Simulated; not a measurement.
# Direct or indirect: WO2 sheet (P-6m2)

```xyz
3
Lattice="2.8341 0.0000 0.0000 1.4170 2.4544 0.0000 0.0000 0.0000 28.8793" Properties=species:S:1:pos:R:3 pbc="T T T"
W     1.4170    0.8181    9.5601
O     0.0000    0.0000   10.7959
O     0.0000    0.0000    8.3243
```

Method: PBE, independent particles, without spin-orbit coupling, line width 0.1 eV (Gaussian). The band structure gives a fundamental gap of 1.37 eV. The spectrum of vertical transitions near the edge:

```tsv
E (eV)	absorbance (%), E ∥ xy
0.90	0.00
1.02	0.00
1.14	0.00
1.26	0.00
1.38	0.00
1.50	0.00
1.62	0.00
1.74	0.06
1.86	1.43
1.98	4.21
2.10	4.67
2.22	4.43
2.34	4.25
2.46	4.10
2.58	3.99
2.70	3.91
2.82	3.99
2.94	5.74
3.06	8.30
3.18	8.74
```

Question: Is the gap direct or indirect, and about where do vertical transitions set in?

Answer: Indirect, by the band path, whose least direct gap is 1.90 eV. The curves fit this: they stay near zero above 1.37 eV and rise only from about 1.9 eV, though a forbidden direct transition would look alike. Lines are broadened by 0.1 eV, which spreads the edge, and phonons, which would give weak absorption from the fundamental gap up, are left out.

Cells made by substitution are models, which may or may not match a known phase.

What the underlying runs cost (PBE, WO2, 3 atoms, cutoff 420 eV), all on 4 threads of Intel Xeon Platinum 8375C at 2.90GHz (Ice Lake), shared host:

| run | k-mesh | dense mesh | wall time |
| --- | --- | --- | --- |
| cell relaxation | 12×12×1 | – | 12 s |
| SCF and bands | 11×11×1 | – | 3.6 s |
| SCF and optical response | 11×11×1 | 21×21×1 | 18 s |

[Logs are printed without paths, hosts, clocks, repeated set-up lines and the standing remarks that a program may print on its own settings, such as how far it seeks lower states.]
